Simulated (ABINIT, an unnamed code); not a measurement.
## Quasiparticle gap of Diamond (Fd-3m, 2 atoms a cell) in ABINIT

Aim: the G0W0 gap of Diamond (Fd-3m, 2 atoms a cell) on PBE, step by step.

Program: ABINIT 10.8.3. Level of theory: PBE and many-body steps on it, plane waves. Results are calculated unless marked as measured.

**The experiments to reproduce.**

- Gap 5.47 eV: experimental band gap used as input; bulk crystal (quoted in “Enhanced Electron Emission Performance and Air‐Surface Stability in ScO‐Terminated Diamond for Thermionic Energy Converters”, 2024, pmc:11600692).

- Gap 5.5 eV: band gap, experimental literature value; bulk crystal (quoted in “Fermi level pinning by defects can explain the large reported carbon 1s binding energy variations in diamond”, 2019, arxiv:1902.02958).

## Step 1: Starting point

The structure is cubic, space group Fd-3m (No. 227). Conventional cell: a = 3.567 Å, b = 3.567 Å, c = 3.567 Å, α = 90.00°, β = 90.00°, γ = 90.00°. Nearest to C lie 4 C at 1.54 Å.

The cell and positions come from the Crystallography Open Database and are kept as given unless a step says otherwise.

## Step 2: Ground state

This step: ABINIT 10.8.3; DFT, PBE, plane waves, norm-conserving pseudopotentials.

The ground-state density comes first.

run.abi

```
acell 3*1.0 Angstrom
rprim 
  -0.000000000000 1.783370000000 1.783370000000
  1.783370000000 0.000000000000 1.783370000000
  1.783370000000 1.783370000000 0.000000000000
ntypat 1
znucl 6
natom 2
typat 1 1
xred 
  -0.000000000000 0.000000000000 -0.000000000000
  0.250000000000 0.250000000000 0.250000000000
pp_dirpath "pseudos"
pseudos "C.upf"
ecut 37
ngkpt 10 10 10
nshiftk 1
shiftk 0 0 0
kptopt 1
chksymbreak 0
nband 9
occopt 1
tolvrs 1e-10
nstep 60
prtwf 0
optforces 0
optstress 0
indata_prefix "in"
outdata_prefix "out"
tmpdata_prefix "tmp"
```

Run with:

```bash
$ OMP_NUM_THREADS=1 mpirun -n 8 abinit run.abi > log
```

Numbers of over 12 decimals in the logs are rounded to 6 here.

The program printed:

```text
.Version 10.8.3 of ABINIT. v10.8.2 released Aug 2026.

 Symmetries : space group Fd -3 m (#227); Bravais cF (face-center cubic)
================================================================================
 Values of the parameters that define the memory need of the present run
     intxc =       0    ionmov =       0      iscf =       7    lmnmax =       4
     lnmax =       4     mgfft =      30  mpssoang =       2    mqgrid =    3001
     natom =       2  nloc_mem =       1    nspden =       1   nspinor =       1
    nsppol =       1      nsym =      48    n1xccc =    2501    ntypat =       1
    occopt =       1   xclevel =       2
-    mband =           9        mffmem =           1         mkmem =           6
       mpw =         845          nfft =       27000          nkpt =          47
================================================================================
  Rough estimation (10% accuracy) of disk space for files :
================================================================================

--------------------------------------------------------------------------------
------------- Echo of variables that govern the present computation ------------
--------------------------------------------------------------------------------
 -outvars: echo values of preprocessed input variables --------
            acell      1.8897261259E+00  1.8897261259E+00  1.8897261259E+00 Bohr

      chksymbreak           0
             ecut      3.70000000E+01 Hartree
-          fftalg         312

              ixc     -101130
              kpt      0.00000000E+00  0.00000000E+00  0.00000000E+00
                       1.00000000E-01  0.00000000E+00  0.00000000E+00
                       2.00000000E-01  0.00000000E+00  0.00000000E+00
                       3.00000000E-01  0.00000000E+00  0.00000000E+00
                       4.00000000E-01  0.00000000E+00  0.00000000E+00
                       5.00000000E-01  0.00000000E+00  0.00000000E+00
                       1.00000000E-01  1.00000000E-01  0.00000000E+00
                       2.00000000E-01  1.00000000E-01  0.00000000E+00
                       3.00000000E-01  1.00000000E-01  0.00000000E+00
   [... 36 further rows ...]
                      -3.00000000E-01  4.00000000E-01  2.00000000E-01
                      -3.00000000E-01  5.00000000E-01  2.00000000E-01
         kptrlatt       10    0    0      0   10    0      0    0   10
          kptrlen      4.76601409E+01
P           mkmem           6
            natom           2
            nband           9
            ngfft          30      30      30
             nkpt          47
            nstep          60
             nsym          48
           ntypat           1
              occ      2.000000  2.000000  2.000000  2.000000  0.000000  0.000000
[...]
optforces           0
        optstress           0
            prtwf           0
            rprim     -0.0000000000E+00  1.7833700000E+00  1.7833700000E+00
[...]
spgroup         227

           tolvrs      1.00000000E-10

             xred      0.0000000000E+00  0.0000000000E+00  0.0000000000E+00
[...]
znucl        6.00000

================================================================================

 chkinp: Checking input parameters for consistency.

================================================================================
== DATASET  1 ==================================================================
-   mpi_nproc: 8, omp_nthreads: 1 (-1 if OMP is not activated)

--- !DatasetInfo
iteration_state: {dtset: 1, }
dimensions: {natom: 2, nkpt: 47, mband: 9, nsppol: 1, nspinor: 1, nspden: 1, mpw: 845, }
cutoff_energies: {ecut:  37.0, pawecutdg:  -1.0, }
electrons: {nelect:   8.00000000E+00, charge:   0.00000000E+00, occopt:   1.00000000E+00, tsmear:   1.00000000E-02, }

 Real(R)+Recip(G) space primitive vectors, cartesian coordinates (Bohr,Bohr^-1):
 R(1)=  0.0000000  3.3700809  3.3700809  G(1)= -0.1483644  0.1483644  0.1483644
 R(2)=  3.3700809  0.0000000  3.3700809  G(2)=  0.1483644 -0.1483644  0.1483644
 R(3)=  3.3700809  3.3700809  0.0000000  G(3)=  0.1483644  0.1483644 -0.1483644
 Unit cell volume ucvol=  7.6551017E+01 bohr^3
 Angles (23,13,12)=  6.00000000E+01  6.00000000E+01  6.00000000E+01 degrees

 getcut: wavevector=  0.0000  0.0000  0.0000  ngfft=  30  30  30
         ecut(hartree)=     37.000   => boxcut(ratio)=   2.30135

 getcut : COMMENT -
  Note that boxcut > 2.2 ; recall that boxcut=Gcut(box)/Gcut(sphere) = 2
  is sufficient for exact treatment of convolution.
  Such a large boxcut is a waste : you could raise ecut
  e.g. ecut=   48.989798 Hartrees makes boxcut=2

--- Pseudopotential description ------------------------------------------------
- C Generated using ONCVPSP code by D. R. Hamann
-  6.00000   4.00000  171031                  znucl, zion, pspdat
12 -101130 1 -1 1248                          pspcod,pspxc,lmax,lloc,mmax
     nproj     2     2
  pspatm : epsatm=    4.31346680
         --- l  ekb(1:nproj) -->
[...]
1   -4.199961   -0.877517
 pspatm: atomic psp has been read  and splines computed

   6.90154688E+01                                ecore*ucvol(ha*bohr**3)
--------------------------------------------------------------------------------

_setup2: Arith. and geom. avg. npw (full set) are     822.485     822.457

================================================================================

--- !BeginCycle
iteration_state: {dtset: 1, }
solver: {iscf: 7, nstep: 60, nline: 4, wfoptalg: 0, }
tolerances: {tolvrs: 1.00E-10, }

     iter   Etot(hartree)      deltaE(h)  residm     vres2
 ETOT  1  -12.022012644239    -1.202E+01 1.536E-01 4.594E+01
 ETOT  2  -12.037397158723    -1.538E-02 8.428E-03 1.506E-01
 ETOT  3  -12.037407731185    -1.057E-05 4.063E-03 4.423E-03
 ETOT  4  -12.037408007989    -2.768E-07 3.688E-03 5.608E-05
 ETOT  5  -12.037408010338    -2.349E-09 8.736E-04 9.324E-08
 ETOT  6  -12.037408010340    -2.016E-12 3.766E-04 3.376E-10
 ETOT  7  -12.037408010340     9.415E-14 1.630E-04 1.540E-12

 At SCF step    7       vres2   =  1.54E-12 < tolvrs=  1.00E-10 =>converged.

--- !ResultsGS
iteration_state: {dtset: 1, }
comment   : Summary of ground state results
lattice_vectors:
- [ -0.0000000,   3.3700809,   3.3700809, ]
- [  3.3700809,   0.0000000,   3.3700809, ]
- [  3.3700809,   3.3700809,   0.0000000, ]
lattice_lengths: [   4.76601,    4.76601,    4.76601, ]
lattice_angles: [ 60.000,  60.000,  60.000, ] # degrees, (23, 13, 12)
lattice_volume:   7.6551017E+01
convergence: {deltae:  9.415E-14, res2:  1.540E-12, residm:  1.630E-04, diffor:  0.000E+00, }
etotal    :  -1.20374080E+01
entropy   :   0.00000000E+00
fermie    :   3.78251972E-01
cartesian_stress_tensor: null
pressure_GPa: null
xred      :
- [  0.0000E+00,   0.0000E+00,   0.0000E+00,  C]
- [  2.5000E-01,   2.5000E-01,   2.5000E-01,  C]
cartesian_forces: null
force_length_stats: {min: null, max: null, mean: null, }

 Integrated electronic density in atomic spheres:
 ------------------------------------------------
 Atom  Sphere_radius  Integrated_density
    1        2.00000          4.70847033
    2        2.00000          4.67055731
================================================================================

 ----iterations are completed or convergence reached----

 Mean square residual over all n,k,spin=   13.101E-07; max=  16.296E-05
 reduced coordinates (array xred) for    2 atoms
       0.000000000000      0.000000000000      0.000000000000
       0.250000000000      0.250000000000      0.250000000000
 rms dE/dt=  0.0000E+00; max dE/dt=  0.0000E+00; dE/dt below (all hartree)
    1       0.000000000000      0.000000000000      0.000000000000
    2       0.000000000000      0.000000000000      0.000000000000

 cartesian coordinates (angstrom) at end:
    1      0.000000     0.000000     0.000000
    2      0.891685     0.891685     0.891685
 length scales=  1.889726125908  1.889726125908  1.889726125908 bohr
              =  1.000000000000  1.000000000000  1.000000000000 angstroms
 prteigrs : about to open file out_EIG
 Fermi (or HOMO) energy (hartree) =   0.37825   Average Vxc (hartree)=  -0.49368
 Eigenvalues (hartree) for nkpt=  47  k points:
 kpt#   1, nband=  9, wtk=  0.00100, kpt=  0.0000  0.0000  0.0000 (reduced coord)
  -0.41145    0.37825    0.37825    0.37825    0.58499    0.58499    0.58499    0.86809
   1.08739
 prteigrs : prtvol=0 or 1, do not print more k-points.

--- !EnergyTerms
iteration_state     : {dtset: 1, }
comment             : Components of total free energy in Hartree
kinetic             :  8.47301406351088E+00
hartree             :  9.65946945363360E-01
xc                  : -4.34005573698495E+00
Ewald energy        : -1.27873442426994E+01
psp_core            :  9.01561743076947E-01
local_psp           : -4.68416309048939E+00
non_local_psp       : -5.66367692117671E-01
total_energy        : -1.20374080103402E+01
total_energy_eV     : -3.27554558769834E+02
band_energy         :  3.84676948223962E-01

== END DATASET(S) ==============================================================
================================================================================

 -outvars: echo values of variables after computation  --------
           etotal     -1.2037408010E+01
            nband           9
             nkpt          47
          spgroup         227
 [... the other variables as echoed above ...]

 Calculation completed.
```

Wall time 4.7 s (8 MPI ranks of Intel Xeon Platinum 8259CL at 2.50GHz (Skylake/Cascade Lake), shared host); peak memory 0.54 GiB; 35 s of CPU time.

Numbers from this step:

| Quantity | Value |
| --- | --- |
| total energy | -327.5546 eV |
| gap | 4.229 eV |
| k of the valence top | 0, 0, 0 |
| k of the conduction bottom | 0.4, 0.4, 0 |
| least direct gap | 5.626 eV |

The gap is indirect, with the least direct gap 1.40 eV higher.

(Part 1 of 3 ends here.)

[Paths, hosts, dates, memory and timing lines, banners, echoed tables and standing remarks are left out of the program output.]

[Logs are printed without paths, hosts, clocks, repeated set-up lines and the standing remarks that a program may print on its own settings, such as how far it seeks lower states.]

[Runs of the session that timed out or met a known fault of the program may be left out.]

[Hosts, paths, dates, database ids (printed as entryN), source tags and the programs' standing remarks are cut or masked in the printed files.]

[G0W0 gaps are taken among the corrected bands and points alone; a level outside them can change the order at an edge.]

[Where the unnamed code stands beside ABINIT at settings called matched, ABINIT's density can come from a denser mesh and the files from another edition; pairs whose starting gaps differed by over 0.03 eV were left out, so agreement reads better than it is.]
